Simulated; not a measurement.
**BP (F-43m): V_P-Be_B, q = −1**

Wanted: the geometry of V_P-Be_B at charge −1 in BP (F-43m), and the states that it brings. We take a cell of 54 host atoms with 1 site emptied and Be put on another atom's site.

Program: an electronic-structure code. Level of theory: plane-wave PAW DFT, r2SCAN; relaxation and single points of a defect supercell at fixed charge in a uniform background. Results are calculated unless marked as measured.

## (1) Set-up

The cell holds 53 atoms: 26 B, 26 P and 1 Be. Its edges and angles: a = 9.623 Å, b = 9.623 Å, c = 9.623 Å, α = 60.0°, β = 60.0°, γ = 60.0°. It derives from BP (space group F-43m). Nearest the centre at fractional (0.292, 0.625, 0.625): Be34 at 0.98 Å, P15 at 2.47 Å, P11 at 2.47 Å, P27 at 2.47 Å, B16 at 2.47 Å, B28 at 2.47 Å, B32 at 2.47 Å, B5 at 3.35 Å. The cell carries charge −1.

Screening for the image-charge correction: ε∞ = 9.31, ε0 = 9.42, computed on the host (DFPT, PBEsol, on the r2SCAN cell), and a cell off the functional's own equilibrium shifts the ionic part.

The cell's shortest repeat is 9.6 Å.

Spin is on, and the cell's moment is fixed at 1 μB.

## (2) Relaxing the atoms, r2SCAN

Random displacements of about 0.05 Å break the site symmetry at the start, so that the relaxation can reach a distorted minimum if there is one. Forces are taken on a 2×2×2 shifted mesh. The cell holds 1 electron more than the neutral one, with a uniform background that keeps it neutral on the whole. The electron count is odd, so at least one spin is unpaired; this run locks the moment at 1 μB.

File qm1_M1.relax/input.yaml:

```yaml
crystal:
  lattice:
    - [0.0, 6.80455623, 6.80455623]
    - [6.80455623, 0.0, 6.80455623]
    - [6.80455623, 6.80455623, 0.0]
  atoms:
    - { symbol: B, position: [0.0, 0.0, 0.0] }
    - { symbol: P, position: [0.25, 0.25, 0.25] }
    - { symbol: B, position: [0.0, 0.0, 0.33333333] }
    - { symbol: P, position: [0.25, 0.25, 0.58333333] }
    - { symbol: B, position: [0.0, 0.0, 0.66666667] }
    - { symbol: P, position: [0.25, 0.25, 0.91666667] }
    - { symbol: B, position: [0.0, 0.33333333, 0.0] }
    - { symbol: P, position: [0.25, 0.58333333, 0.25] }
    - { symbol: B, position: [0.0, 0.33333333, 0.33333333] }
    - { symbol: B, position: [0.0, 0.33333333, 0.66666667] }
    - { symbol: P, position: [0.25, 0.58333333, 0.91666667] }
    - { symbol: B, position: [0.0, 0.66666667, 0.0] }
    - { symbol: P, position: [0.25, 0.91666667, 0.25] }
    - { symbol: B, position: [0.0, 0.66666667, 0.33333333] }
    - { symbol: P, position: [0.25, 0.91666667, 0.58333333] }
    - { symbol: B, position: [0.0, 0.66666667, 0.66666667] }
    - { symbol: P, position: [0.25, 0.91666667, 0.91666667] }
    - { symbol: B, position: [0.33333333, 0.0, 0.0] }
    - { symbol: P, position: [0.58333333, 0.25, 0.25] }
    - { symbol: B, position: [0.33333333, 0.0, 0.33333333] }
    - { symbol: P, position: [0.58333333, 0.25, 0.58333333] }
    - { symbol: B, position: [0.33333333, 0.0, 0.66666667] }
    - { symbol: P, position: [0.58333333, 0.25, 0.91666667] }
    - { symbol: B, position: [0.33333333, 0.33333333, 0.0] }
    - { symbol: P, position: [0.58333333, 0.58333333, 0.25] }
    - { symbol: B, position: [0.33333333, 0.33333333, 0.33333333] }
    - { symbol: P, position: [0.58333333, 0.58333333, 0.58333333] }
    - { symbol: B, position: [0.33333333, 0.33333333, 0.66666667] }
    - { symbol: P, position: [0.58333333, 0.58333333, 0.91666667] }
    - { symbol: B, position: [0.33333333, 0.66666667, 0.0] }
    - { symbol: P, position: [0.58333333, 0.91666667, 0.25] }
    - { symbol: B, position: [0.33333333, 0.66666667, 0.33333333] }
    - { symbol: P, position: [0.58333333, 0.91666667, 0.58333333] }
    - { symbol: Be, position: [0.33333333, 0.66666667, 0.66666667] }
    - { symbol: P, position: [0.58333333, 0.91666667, 0.91666667] }
    - { symbol: B, position: [0.66666667, 0.0, 0.0] }
    - { symbol: P, position: [0.91666667, 0.25, 0.25] }
    - { symbol: B, position: [0.66666667, 0.0, 0.33333333] }
    - { symbol: P, position: [0.91666667, 0.25, 0.58333333] }
    - { symbol: B, position: [0.66666667, 0.0, 0.66666667] }
    - { symbol: P, position: [0.91666667, 0.25, 0.91666667] }
    - { symbol: B, position: [0.66666667, 0.33333333, 0.0] }
    - { symbol: P, position: [0.91666667, 0.58333333, 0.25] }
    - { symbol: B, position: [0.66666667, 0.33333333, 0.33333333] }
    - { symbol: P, position: [0.91666667, 0.58333333, 0.58333333] }
    - { symbol: B, position: [0.66666667, 0.33333333, 0.66666667] }
    - { symbol: P, position: [0.91666667, 0.58333333, 0.91666667] }
    - { symbol: B, position: [0.66666667, 0.66666667, 0.0] }
    - { symbol: P, position: [0.91666667, 0.91666667, 0.25] }
    - { symbol: B, position: [0.66666667, 0.66666667, 0.33333333] }
    - { symbol: P, position: [0.91666667, 0.91666667, 0.58333333] }
    - { symbol: B, position: [0.66666667, 0.66666667, 0.66666667] }
    - { symbol: P, position: [0.91666667, 0.91666667, 0.91666667] }
  host:
    repeats: [3, 3, 3]
    atoms:
      - { symbol: B, position: [0.0, 0.0, 0.0] }
      - { symbol: P, position: [0.75, 0.75, 0.75] }
total_charge: -1
basis:
  ecutwfc: 500
  xc_grid: 2
hamiltonian:
  xc: r2scan
  pseudopotentials: { kind: paw, paw: { folder: soft_1 } }
kpoints:
  mp_grid: { grid: [2, 2, 2], shift: [0.5, 0.5, 0.5] }
magnetization:
  spin_polarized: true
  initial_magnetization: 1
  spin_locking: { lock_magnetization: hard }
scf:
  occupations: { method: fixed }
  max_iter: 60
output:
  forces: true
  charged_corrections:
    epsilon: 9.31
    static_epsilon: 9.42
    defect_position: [0.291667, 0.625, 0.625]
relax:
  f_tol: 0.02
  max_steps: 80
  random_displacement: { amplitude: 0.05, seed: 6922 }
checkpoint:
  write: "../qm1_M1.relax.run"
  compress: false
  write_wavefunctions: true
  write_every: 100000
```

Launch:

```sh
$ dft run input.yaml --threads 4 --pin off --max-ram 7536MiB --backend cpu --events-out ev --progress --plain --runs-dir out
```

Numbers of over 12 decimals in the logs are rounded to 6 here.

What it wrote:

```text
[... repeated set-up lines and file paths are left out, and long positions are rounded to six places ...]
Warning: This run holds its total moment fixed (magnetization.spin_locking.lock_magnetization: hard) and mixes its density by anderson or broyden (scf.mixing.algorithm, typed or taken by auto). [...]
Engine: dft, aarch64-unknown-linux-gnu
Pseudopotentials: kind: paw
Pseudopotential: B, paw, valence charge 3, recommended cutoff 500 eV (meta_gga), soft_1/B.paw
Pseudopotential: P, paw, valence charge 5, recommended cutoff 500 eV (meta_gga), soft_1/P.paw
Pseudopotential: Be, paw, valence charge 2, recommended cutoff 500 eV (meta_gga), soft_1/Be.paw
Functional definition: r2SCAN
  parameter k0 = 0.174
  parameter k1 = 0.065
  parameter a1 = 4.9479
  exchange = r2scan_x(k0 = k0, k1 = k1, a1 = a1)
  correlation = r2scan_c
Crystal: 53 atoms, lattice volume = 630.129 Å³
Basis set: ecut = 500 eV, 16049 PW (Γ), exchange–correlation on 144×144×144 points (8 copies of the dense FFT grid, shifted against one another)
Bands: 159, of which v1, the nominal top of the filled ones, is band 106 counted from 1 (105 counted from 0)
Symmetry: 1 space group operations
k-points: 4 of 8 (time reversal used)
Non-local potential: B, projectors of the file, l = 0: 2, l = 1: 2, l = 2: 1
Non-local potential: P, projectors of the file, l = 0: 2, l = 1: 2, l = 2: 1
Non-local potential: Be, projectors of the file, l = 0: 2, l = 1: 2, l = 2: 1
PAW form: soft (Blöchl's): semilocal exchange-correlation on the pseudo side does not see the compensation charge
PAW frozen core: B, regenerated for the run's functional (the file was generated under x = pbe(κ = 0.804, μ = 0.219515), c = pbe(β = 0.066725))
PAW frozen core: P, regenerated for the run's functional (the file was generated under x = pbe(κ = 0.804, μ = 0.219515), c = pbe(β = 0.066725))
PAW frozen core: Be, regenerated for the run's functional (the file was generated under x = pbe(κ = 0.804, μ = 0.219515), c = pbe(β = 0.066725))
PAW one-centre angular grid: B, 302 points (default); XC on 223 of its mesh's 2233 points in the sphere
PAW one-centre angular grid: P, 302 points (default); XC on 160 Gauss nodes
PAW one-centre angular grid: Be, 302 points (default); XC on 224 Gauss nodes
Initial density: superposition of atomic densities (chi_scale 0.1, normalization cell, long waves kept (reshape's long-wave potential 0.06 eV rms))
Starting moments: Σ|m| = 1 μB on 53 of 53 sites
Initial wavefunctions: pseudopotential atomic-orbital guess
Functional: x = r2scan, c = r2scan; τ floored in thin density (d = 2e-4 eV/Å³)
SCF iter   1: F=—  HF=-23919.993980 eV  |F-HF|=—  |Δ(HF+E_count)|=         —  Δρ=4.14e-2 (↑4.14e-2 ↓4.14e-2)  dr2=4.59e1  dr2_τ=1.34e0  dr2_m=5.17e-2  M=1.000 μB ∫|m|=1.006 μB  β_m=1.20  ethr=3.10e-3  ⟨swp⟩=6.0  Hψ=4891  notcnv=0  defer=404
preconditioner: auto → Resta (q_TF=auto, 2.274 Å⁻¹)  ε∞=4.5  [insulator: Δε(μ)=0.112 eV  Ē_g=11.539 eV  n_scr=136 (ndim 8)  ℏωp=21.5 eV  f_vac=0.000  ε∞_Penn≈4.5]
spin=Collinear: Resta preconditioning applied to the charge; magnetization (m = ρ↑ − ρ↓) channel mixes plain (no charge-response kernel on spin).
SCF iter   2: F=—  HF=-23914.457198 eV  |F-HF|=—  |Δ(HF+E_count)|=    5.54e0  Δρ=2.88e-2 (↑2.88e-2 ↓2.88e-2)  dr2=2.10e1  dr2_τ=4.42e-2  dr2_m=3.37e-3  M=1.000 μB ∫|m|=1.147 μB  β_m=1.20  ethr=3.10e-3  ⟨swp⟩=2.6  Hψ=2018  notcnv=0  defer=401  κ⁻¹=1.0e0(r=1)
SCF iter   3: F=—  HF=-23911.432713 eV  |F-HF|=—  |Δ(HF+E_count)|=    3.02e0  Δρ=1.01e-2 (↑1.01e-2 ↓1.00e-2)  dr2=2.35e0  dr2_τ=9.39e-3  dr2_m=2.01e-3  M=1.000 μB ∫|m|=1.322 μB  β_m=1.20  ethr=3.10e-3  ⟨swp⟩=2.9  Hψ=1799  notcnv=0  defer=405  κ⁻¹=6.5e-2(r=2)
SCF iter   4: F=—  HF=-23911.355246 eV  |F-HF|=—  |Δ(HF+E_count)|=   7.75e-2  Δρ=4.85e-3 (↑4.85e-3 ↓4.84e-3)  dr2=6.21e-1  dr2_τ=1.77e-3  dr2_m=4.59e-4  M=1.000 μB ∫|m|=1.283 μB  β_m=1.20  ethr=1.12e-3  ⟨swp⟩=3.0  Hψ=1699  notcnv=0  defer=408  κ⁻¹=7.0e-3(r=3)
SCF iter   5: F=—  HF=-23911.331032 eV  |F-HF|=—  |Δ(HF+E_count)|=   2.42e-2  Δρ=1.01e-3 (↑1.01e-3 ↓9.59e-4)  dr2=1.90e-2  dr2_τ=3.48e-4  dr2_m=7.89e-4  M=1.000 μB ∫|m|=1.225 μB  β_m=1.20  ethr=2.94e-4  ⟨swp⟩=3.1  Hψ=2001  notcnv=0  defer=410  κ⁻¹=2.6e-4(r=4)
SCF iter   6: F=—  HF=-23911.340326 eV  |F-HF|=—  |Δ(HF+E_count)|=   9.29e-3  Δρ=6.81e-4 (↑6.76e-4 ↓6.81e-4)  dr2=6.62e-3  dr2_τ=1.46e-4  dr2_m=2.54e-5  M=1.000 μB ∫|m|=1.258 μB  β_m=1.20  ethr=9.03e-6  ⟨swp⟩=3.8  Hψ=1660  notcnv=0  defer=412  κ⁻¹=1.1e-4(r=5)
SCF iter   7: F=—  HF=-23911.342514 eV  |F-HF|=—  |Δ(HF+E_count)|=   2.19e-3  Δρ=3.07e-4 (↑2.90e-4 ↓3.07e-4)  dr2=1.23e-3  dr2_τ=2.67e-5  dr2_m=4.15e-5  M=1.000 μB ∫|m|=1.266 μB  β_m=1.20  ethr=3.14e-6  ⟨swp⟩=2.2  Hψ=1794  notcnv=0  defer=412  κ⁻¹=3.1e-5(r=6)
SCF iter   8: F=—  HF=-23911.343600 eV  |F-HF|=—  |Δ(HF+E_count)|=   1.09e-3  Δρ=9.68e-5 (↑9.68e-5 ↓9.57e-5)  dr2=1.67e-4  dr2_τ=1.45e-6  dr2_m=2.80e-6  M=1.000 μB ∫|m|=1.256 μB  β_m=1.20  ethr=5.81e-7  ⟨swp⟩=3.0  Hψ=1675  notcnv=0  defer=412  κ⁻¹=5.3e-6(r=7)
SCF iter   9: F=—  HF=-23911.343698 eV  |F-HF|=—  |Δ(HF+E_count)|=   9.82e-5  Δρ=4.21e-5 (↑4.21e-5 ↓4.13e-5)  dr2=3.81e-5  dr2_τ=1.90e-7  dr2_m=1.02e-6  M=1.000 μB ∫|m|=1.253 μB  β_m=1.20  ethr=7.93e-8  ⟨swp⟩=2.8  Hψ=1598  notcnv=0  defer=412  κ⁻¹=1.2e-6(r=8)
SCF iter  10: F=—  HF=-23911.343718 eV  |F-HF|=—  |Δ(HF+E_count)|=   1.99e-5  Δρ=1.54e-5 (↑1.54e-5 ↓1.45e-5)  dr2=5.45e-6  dr2_τ=9.12e-8  dr2_m=1.83e-7  M=1.000 μB ∫|m|=1.253 μB  β_m=1.20  ethr=4.74e-9  ⟨swp⟩=5.6  Hψ=3800  notcnv=0  κ⁻¹=3.3e-7(r=8)
SCF iter  11: F=-23911.343721 eV  HF=-23911.343720 eV  |F-HF|=7.60e-7  |Δ(HF+E_count)|=   1.94e-6  Δρ=7.95e-6 (↑7.95e-6 ↓7.82e-6)  dr2=1.61e-6  dr2_τ=3.39e-8  dr2_m=2.34e-8  M=1.000 μB ∫|m|=1.253 μB  ethr=2.58e-9  ⟨swp⟩=5.0  Hψ=3145  notcnv=0
SCF 1 converged in 11 iterations: F = -23911.343721 eV  dr2 = 1.61e-6
  greatest PAW one-centre occupation: 0.772 electrons in one spin orbital (limit 2), on the P atom at site 14 (counted from 0), in its partial waves of l = 0
relax step   1: F+E_penalty+E_count = -23911.34372059 eV  Δ(F+E_penalty+E_count) = +0.000e0 eV  max|allowed force component| = 2.136e0 eV/Å  Δτ_max = 0.0000 Å  (11 SCF iters, dr2 threshold 1.00e-5 eV, accepted)
[... the SCF cycles and remarks between the steps are left out from here to the last step ...]
relax step   2: F+E_penalty+E_count = -23912.87556624 eV  Δ(F+E_penalty+E_count) = -1.532e0 eV  max|allowed force component| = 1.073e0 eV/Å  Δτ_max = 0.0973 Å  (8 SCF iters, dr2 threshold 1.00e-4 eV, accepted)
[...]
relax step   9: F+E_penalty+E_count = -23913.33277043 eV  Δ(F+E_penalty+E_count) = -7.795e-5 eV  max|allowed force component| = 5.693e-3 eV/Å  Δτ_max = 0.0056 Å  (7 SCF iters, accepted)
relax step  10: F+E_penalty+E_count = -23913.33277673 eV  Δ(F+E_penalty+E_count) = -6.306e-6 eV  max|allowed force component| = 2.224e-3 eV/Å  Δτ_max = 0.0008 Å  (5 SCF iters, accepted)
SCF iter   1: F=—  HF=-23913.332779 eV  |F-HF|=—  |Δ(HF+E_count)|=         —  Δρ=9.39e-6 (↑9.33e-6 ↓9.39e-6)  dr2=2.00e-6  dr2_τ=1.86e-7  dr2_m=9.39e-8  M=1.000 μB ∫|m|=1.295 μB  β_m=1.20  ethr=1.01e-8  ⟨swp⟩=5.0  Hψ=2553  notcnv=0  defer=404
SCF iter   2: F=—  HF=-23913.332779 eV  |F-HF|=—  |Δ(HF+E_count)|=   4.54e-7  Δρ=6.86e-6 (↑6.86e-6 ↓6.09e-6)  dr2=1.10e-6  dr2_τ=2.83e-9  dr2_m=1.30e-8  M=1.000 μB ∫|m|=1.295 μB  β_m=1.20  ethr=9.47e-10  ⟨swp⟩=2.0  Hψ=1884  notcnv=0  defer=405  κ⁻¹=1.0e0(r=1)
SCF iter   3: F=—  HF=-23913.332779 eV  |F-HF|=—  |Δ(HF+E_count)|=   6.92e-8  Δρ=3.79e-6 (↑3.79e-6 ↓3.31e-6)  dr2=3.02e-7  dr2_τ=7.54e-10  dr2_m=3.45e-9  M=1.000 μB ∫|m|=1.295 μB  β_m=1.20  ethr=5.23e-10  ⟨swp⟩=2.9  Hψ=1635  notcnv=0  defer=406  κ⁻¹=2.5e-1(r=2)
SCF iter   4: F=—  HF=-23913.332779 eV  |F-HF|=—  |Δ(HF+E_count)|=   1.38e-8  Δρ=1.33e-6 (↑1.24e-6 ↓1.33e-6)  dr2=3.52e-8  dr2_τ=2.08e-10  dr2_m=3.72e-10  M=1.000 μB ∫|m|=1.295 μB  β_m=1.20  ethr=4.74e-11  ⟨swp⟩=3.0  Hψ=4118  notcnv=0  κ⁻¹=2.3e-2(r=3)
SCF iter   5: F=-23913.332779 eV  HF=-23913.332779 eV  |F-HF|=6.12e-9  |Δ(HF+E_count)|=   1.27e-8  Δρ=8.28e-7 (↑7.99e-7 ↓8.28e-7)  dr2=1.48e-8  dr2_τ=3.03e-11  dr2_m=4.84e-11  M=1.000 μB ∫|m|=1.295 μB  ethr=1.67e-11  ⟨swp⟩=4.0  Hψ=2753  notcnv=0
SCF 11 converged in 5 iterations: F = -23913.332779 eV  dr2 = 1.48e-8
relax step  11: F+E_penalty+E_count = -23913.33277905 eV  Δ(F+E_penalty+E_count) = -2.312e-6 eV  max|allowed force component| = 9.845e-4 eV/Å  Δτ_max = 0.0004 Å  (5 SCF iters, accepted)
NSCF: frozen V_eff on 4 k-points
the band table was solved once a step of the walk had ended and its energy, with any forces and stress, was formed, with the checks that follow a solve (7994 applications of the Hamiltonian). They found nothing against the state; [...]
iter 1 solved again at ethr=6.97e-12 eV; its pass at ethr=3.10e-3 eV (dr2=1.47e-8 eV) is discarded
SCF iter   1: F=—  HF=-23913.332779 eV  |F-HF|=—  |Δ(HF+E_count)|=         —  Δρ=8.28e-7 (↑7.99e-7 ↓8.28e-7)  dr2=1.47e-8  dr2_τ=3.04e-11  dr2_m=4.85e-11  M=1.000 μB ∫|m|=1.295 μB  β_m=1.20  ethr=6.97e-12  ⟨swp⟩=1.0  Hψ=3536  notcnv=0
SCF iter   2: F=-23913.332779 eV  HF=-23913.332779 eV  |F-HF|=4.39e-9  |Δ(HF+E_count)|=   3.71e-9  Δρ=6.32e-7 (↑6.16e-7 ↓6.32e-7)  dr2=8.50e-9  dr2_τ=1.75e-11  dr2_m=6.03e-12  M=1.000 μB ∫|m|=1.295 μB  ethr=6.96e-12  ⟨swp⟩=3.0  Hψ=2140  notcnv=0
SCF 12 converged in 2 iterations: F = -23913.332779 eV  dr2 = 8.50e-9
NSCF: frozen V_eff on 4 k-points
the band table was solved once a step of the walk had ended and its energy, with any forces and stress, was formed, with the checks that follow a solve (4835 applications of the Hamiltonian). They found nothing against the state; [...]
SCF converged after 2 iterations
Stability not checked: this state was not tested for a lower state beside it, because the mixer in use, unlike msr1, does not test its closes by its own steps (another_mixer; see scf.mixing.algorithm and scf.lower_state_search)
Magnetization: 1.0000 μB (106.0000 up, 105.0000 down)
Absolute magnetization: 1.2988 μB (∫|ρ↑−ρ↓|, with the PAW one-centre terms)
Spin contamination: 0.0360 ħ² per cell (⟨S²⟩ above its minimum at these occupations)
Per-site moments (μB) at R_I (Å): [(0.00241947, 0.810815), (-0.00038426, 0.800792), (0.00208515, 0.809701), [... 50 left out ...]
Free energy (F): -23913.332779 eV
Harris-Foulkes:  -23913.332779 eV  (|F-HF|=4.39e-9)
Internal energy: -23913.332779 eV  (E = F + TS)
E sigma→0 (E₀):  -23913.332779 eV
Fermi energy:    10.082905 (↑ 10.157642, ↓ 8.629414) eV
--- Per-component energies (eV) ---
  E_band       = 442.482340
  E_kinetic    = 3165.954615
  E_local      = -1816.060825  (includes V_loc(G=0)·N_el)
  E_nonlocal   = 1018.956640
  E_hartree    = 538.095739
  E_xc         = -2664.642100
  E_vxc        = -2864.699786  (∫ρ·V_xc dr)
  E_paw        = -16847.408619  (= ΣΔE_a)
  E_vpaw       = -267.904177  (= ΣTr[D̂ρ^β])
  E_aug_tail   = 0.000008  (compensation charges beyond the density's cutoff)
  E_vtau       = 130.044499  (kinetic-family band-sum trace: ∫τ·v_τ [+ j·A + Jᵃ·Aᵃ] dr)
  E_ewald      = -7305.374814
  E_core_change = -2.853423  (= ΣΔE_core)
  E_smearing   = -0.000000  (= −TS)
  E_closure    = -0.000000  (closes the sum)
  E_deformation_potential = -15.863436  (in the stress; not in F)
  Σ components = -23913.332779   (vs F -23913.332779, Δ=0.00e0)
--- Forces (eV/Å), atoms counted from 1 ---
  atom   1  B     -0.00005053    -0.00016335    -0.00011467
  atom   2  P      0.00002373     0.00005215    -0.00028544
  [... 2 atoms left out ...]
  atom   5  B      0.00001031    -0.00008488    -0.00011067
  [... 5 atoms left out ...]
  atom  11  P     -0.00060936    -0.00063442     0.00027941
  atom  12  B      0.00001276    -0.00018795    -0.00001950
  [... 2 atoms left out ...]
  atom  15  P     -0.00015129    -0.00019582     0.00033230
  atom  16  B     -0.00062391    -0.00006795     0.00047494
  [... 3 atoms left out ...]
  atom  20  B     -0.00003627    -0.00001385    -0.00000846
  [... 6 atoms left out ...]
  atom  27  P     -0.00032913    -0.00017779     0.00030212
  atom  28  B     -0.00084917    -0.00000846    -0.00069651
  [... 3 atoms left out ...]
  atom  32  B      0.00017507    -0.00022334    -0.00103863
  [... 1 atom left out ...]
  atom  34  Be     0.00037206    -0.00013523    -0.00019856
  [... 19 atoms left out ...]
  max |Σ_I F_I| component: 6.70e-3 eV/Å
--- Charged-cell corrections in eV (Makov–Payne, q = -1.000 e, ε = 9.420) ---
  F (periodic)     = -23913.332779  (uncorrected; the corrections below are reported, never added to it)
  E_corr1          = +0.257494  (monopole, q²α_M/2εL)
  F Makov-Payne    = -23913.075285  (F + E_corr1; no measured alignment; for a localised charge, not one spread in a band: unchecked)
  no potential alignment in this run, which stands beside a crystal: run the host's input off dft write-host-input, and read the two finished runs by dft place-levels (neither reads a slab, a wire or a sheet, whose cell leaves a vacuum)
--- Band table (eV; the first three rows and the last of 8) ---
  k-point 0 ↑: bands = ["-7.2379", "-6.2245", "-5.6228", "-5.6219", [... 151 left out ...] "15.1668", "15.4193", "15.4243", "15.5657"]
  k-point 1 ↑: bands = ["-6.9202", "-6.5341", "-6.2381", "-5.9351", [... 151 left out ...] "15.1874", "15.2474", "15.2570", "15.4671"]
  [... further k-points left out ...]
--- Relaxed structure (11 steps of the walk, 10 accepted, 0 SCFs on fresh bases) ---
  F+E_penalty+E_count = -23913.33277905 eV   max|allowed force component| = 9.845e-4 eV/Å
  atoms:
    - { symbol: B, position: [3.335467460405294e-5, -0.000312, 0.001217] }
    - { symbol: P, position: [0.250903, 0.249880, 0.251215] }
    [... 2 atoms left out ...]
    - { symbol: B, position: [-0.000838, 0.002902, 0.666755] }
    [... 5 atoms left out ...]
    - { symbol: P, position: [0.246736, 0.579643, 0.918120] }
    - { symbol: B, position: [-0.000866, 0.665369, 0.004094] }
    [... 2 atoms left out ...]
    - { symbol: P, position: [0.246767, 0.916919, 0.581225] }
    - { symbol: B, position: [-0.012199, 0.672717, 0.672968] }
    [... 3 atoms left out ...]
    - { symbol: B, position: [0.332378, 0.002809, 0.333642] }
    [... 6 atoms left out ...]
    - { symbol: P, position: [0.584015, 0.579674, 0.581226] }
    - { symbol: B, position: [0.339789, 0.320803, 0.672926] }
    [... 3 atoms left out ...]
    - { symbol: B, position: [0.337672, 0.670559, 0.326475] }
    [... 1 atom left out ...]
    - { symbol: Be, position: [0.319821, 0.652708, 0.652896] }
    [... 19 atoms left out ...]
```

Elapsed: 12 min, on 4 threads of Arm Neoverse V1, shared host; peak memory 3.5 GiB; 46 min of CPU time.

Step by step:

| step | energy less that of the first step (eV) | largest force component (eV/Å) |
| --- | --- | --- |
| 1 | 0.0000 | 2.1362 |
| 2 | -1.5318 | 1.0733 |
| 3 | -1.8917 | 0.5433 |
| 4 | -1.9867 | 0.0540 |
| 5 | -1.9867 | 0.0536 |
| 6 | -1.9878 | 0.0509 |
| 7 | -1.9877 | 0.0674 |
| 8 | -1.9890 | 0.0125 |
| 9 | -1.9890 | 0.0057 |
| 10 | -1.9891 | 0.0022 |
| 11 | -1.9891 | 0.0010 |

Relaxation step 7 was tried and not accepted.

The atoms that moved most (Å, from the sites as typed, ahead of the random displacement, the mean shift of all atoms taken out):

| atom | dx | dy | dz | length |
| --- | --- | --- | --- | --- |
| Be34 | -0.192 | -0.191 | -0.182 | 0.326 |
| B16 | 0.081 | -0.046 | -0.037 | 0.100 |
| B28 | -0.046 | 0.081 | -0.036 | 0.100 |
| B32 | -0.023 | -0.023 | 0.061 | 0.069 |
| P11 | -0.018 | -0.018 | -0.042 | 0.049 |
| P15 | -0.016 | -0.042 | -0.015 | 0.047 |
| P27 | -0.042 | -0.016 | -0.015 | 0.047 |
| P8 | 0.029 | 0.029 | 0.011 | 0.043 |

The largest force component ends at 0.0010 eV/Å, within the tolerance of 0.02 eV/Å. The energy fell by 1.99 eV, counted from the randomly displaced start.

The atoms nearest to the centre after the run:

| atom | distance (Å) |
| --- | --- |
| Be34 | 0.658 |
| P15 | 2.458 |
| P27 | 2.460 |
| P11 | 2.464 |
| B32 | 2.511 |
| B16 | 2.548 |
| B28 | 2.550 |
| P13 | 3.323 |
| P25 | 3.325 |
| P51 | 3.340 |
| P47 | 3.342 |
| P21 | 3.344 |
| P6 | 3.344 |
| B20 | 3.371 |
| B50 | 3.373 |
| B5 | 3.377 |

[end of part 1 of 2]

[Logs are printed without paths, hosts, clocks, repeated set-up lines and the standing remarks that a program may print on its own settings, such as how far it seeks lower states.]

[Hosts, paths, dates, database ids (printed as entryN), source tags and the programs' standing remarks are cut or masked in the printed files.]

[A defect's name tells the site on which it was built; relaxed atoms can leave that site.]

[For some hosts the program warned that the k-mesh of the response run may be too coarse for force constants and the static dielectric constant; such warnings are not shown here.]
